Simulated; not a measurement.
**Magnetic state of EuZn2Sb2 from several starts**

A self-consistent run ends on one state, which hangs on the start. Several orders of EuZn2Sb2 are therefore started and their energies compared.

Program: an electronic-structure code. Level of theory: PBEsol with U = 6 eV on Eu f; plane-wave spin-polarised DFT, collinear, default PAW files, self-consistent single point. Results are calculated unless marked as measured.

**Measured values to reproduce.**

For EuZn2Sb2, trigonal (single crystal grown from Zn-Sb flux, 1.72 K), “Observation of paramagnetic spin-degeneracy lifting in EuZn2Sb2” (2024, arxiv:2407.14481) gives, by SQUID magnetisation: moment (saturated moment per Eu, field in ab plane above 3.4 T) 6.59 μB [field-polarised saturation moment converted from 70 emu/g, not the zero-field ordered …].

Report form: the programs' logs are mostly left out.

### 1. Set-up

Symmetry: P-3m1, No. 164, trigonal system. The conventional cell has a = 4.511 Å, b = 4.511 Å, c = 7.523 Å, α = 90.00°, β = 90.00°, γ = 120.00°. Nearest to Eu lie 6 Sb at 3.29 Å. Nearest to Zn lie 4 Sb at 2.70 to 2.79 Å. Sb has 4 Zn at 2.70 to 2.79 Å and 3 Eu at 3.29 Å nearest. Farther neighbours are not listed.

### 2. Start 1: ferro +

The first start has every moment pointing the same way.

input.yaml

```yaml
crystal:
  lattice:
    - [4.5108652591, 0.0, 0.0]
    - [-2.2554326296, 3.9065239075, 0.0]
    - [0.0, 0.0, 7.52254615]
  atoms:
    - { symbol: Eu, position: [0.0, 0.0, 0.0], spin: 7.0 }
    - { symbol: Zn, position: [0.66666667, 0.33333333, 0.36150299] }
    - { symbol: Zn, position: [0.33333333, 0.66666667, 0.63849701] }
    - { symbol: Sb, position: [0.66666667, 0.33333333, 0.73257433] }
    - { symbol: Sb, position: [0.33333333, 0.66666667, 0.26742567] }
magnetization:
  spin_polarized: true
kpoints:
  mp_grid: { grid: [10, 10, 6] }
hamiltonian:
  xc: pbesol
  hubbard: { sites: [{ species: Eu, l: f, u_eff: 6.0 }] }
scf:
  occupations: { method: fermi_dirac, width: 0.05 }
  lower_state_search: "off"
checkpoint:
  write: ground.run
  compress: false
  write_wavefunctions: false
  write_every: 100000
```

Command:

```console
> dft run input.yaml --threads 4 --pin off --max-ram 8192MiB --backend cpu --events-out ev --progress --plain --runs-dir out
```

Elapsed: 29 s, on 4 threads of Arm Neoverse V2, shared host; peak memory 1.1 GiB; 1.8 min of CPU time.

Site moment by atom:

```tsv
atom	site moment (μB)
Eu1	6.93
Zn2	-0.01
Zn3	-0.01
Sb4	-0.02
Sb5	-0.02
```

The run ends ferromagnetic, with moments up to 6.93 μB.

### 3. Order 2, typed as antiferro q=(0,1/2,0) +−

Wavevectors q are in fractions of the reciprocal vectors of the first cell as typed.

Now an order with opposed moments, at the same cutoff and smearing.

The cell is doubled to 10 atoms to hold this order.

input.yaml, the sections that differ from step 2:

```yaml
crystal:
  lattice:
    - [4.5108652591, 0.0, 0.0]
    - [-4.5108652592, 7.813047815, 0.0]
    - [0.0, 0.0, 7.52254615]
  atoms:
    - { symbol: Eu, position: [0.0, 0.0, 0.0], spin: 7.0 }
    - { symbol: Eu, position: [0.0, 0.5, 0.0], spin: -7.0 }
    - { symbol: Zn, position: [0.66666667, 0.166666665, 0.36150299] }
    - { symbol: Zn, position: [0.66666667, 0.666666665, 0.36150299] }
    - { symbol: Zn, position: [0.33333333, 0.333333335, 0.63849701] }
    - { symbol: Zn, position: [0.33333333, 0.833333335, 0.63849701] }
    - { symbol: Sb, position: [0.66666667, 0.166666665, 0.73257433] }
    - { symbol: Sb, position: [0.66666667, 0.666666665, 0.73257433] }
    - { symbol: Sb, position: [0.33333333, 0.333333335, 0.26742567] }
    - { symbol: Sb, position: [0.33333333, 0.833333335, 0.26742567] }
kpoints:
  mp_grid: { grid: [10, 5, 6] }
# magnetization, hamiltonian, scf, checkpoint: as in step 2
```

It took 69 s on 4 threads; peak memory 3.5 GiB; 4.5 min of CPU time.

Site moment by atom:

```tsv
atom	site moment (μB)
Eu1	6.94
Eu2	-6.94
Zn3	0.00
Zn4	0.00
Zn5	0.00
Zn6	0.00
Sb7	0.00
Sb8	0.00
Sb9	0.00
Sb10	0.00
```

The run ends antiferromagnetic, with moments up to 6.94 μB, 0.0878 meV an atom above the first run in free energy.

### 4. Energies of the orders

Lowest of the starts tried; no proof of the ground state. Ranking, by row:

```tsv
typed order	final state	order kept	energy over the lowest (meV an atom)	energy (meV a magnetic atom)	largest moment (μB)	net moment (μB a cell)	atoms
ferro +	ferromagnetic	yes	0	0	6.931	6.996	5
antiferro q=(0,1/2,0) +-	antiferromagnetic	yes	0.088	0.439	6.937	0	10
```

### 5. Results

- lowest state found: ferromagnetic (typed ferro +)
- largest site moment in that state: 6.93 μB
- net moment a cell in that state: 7 μB
- next state: antiferromagnetic, 0.439 meV a magnetic atom higher

**Reading.** Of the runs that finished, the ferromagnetic state from the start «ferro +» lies lowest, with moments up to 6.93 μB, 0.44 meV a magnetic atom below the next, an antiferromagnetic state. The two lowest states lie so close that the mesh, the functional or spin–orbit coupling could swap them. The moments on Eu change by no more than 1 % between the orders, so they keep their size. These are free energies at a smearing of 0.05 eV; extrapolated to zero width the step to the next state is 0.335 meV a magnetic atom.

To bear in mind: Only free energies at a smearing of 0.05 eV are compared; with states at the Fermi level the differences shift at zero width. Only 2 distinct end states were reached, which is no proof of the ground state: further patterns and wavevectors are not in the ranking. Computed site moments are spin alone, and a bulk measurement is set against the net moment of the parallel state; measured ones hold the orbital part as well. The cell is a computed entry of a database, at its computed volume; whether it is the phase that this substance takes at low temperature was not checked, so the results belong to this structure alone. The program's own search for lower states was off in the run that this rests on. The 4f shell is half filled, so it carries no orbital moment to first order.

Computed beside measured:

```
                                     quantity  measured  PBEsol with U = 6 eV on Eu f
moment (net of the parallel state, a Eu) (μB)      6.59                 7.00 (+6.2 %)
```

Measured values from arxiv:2407.14481 (2024).

How well it matches: The moment is off by +6.2 %. No cell relaxation is part of this session.

[Logs and program files are shortened in this print: banners, set-up blocks, solver, clock and traceback lines can be left out without a mark of their own.]

[Logs are printed without paths, hosts, clocks, repeated set-up lines and the standing remarks that a program may print on its own settings, such as how far it seeks lower states.]

[Hosts, paths, dates, database ids (printed as entryN), source tags and the programs' standing remarks are cut or masked in the printed files.]

[Where a cell is said to come from a database of computed structures, the database is the Materials Project.]
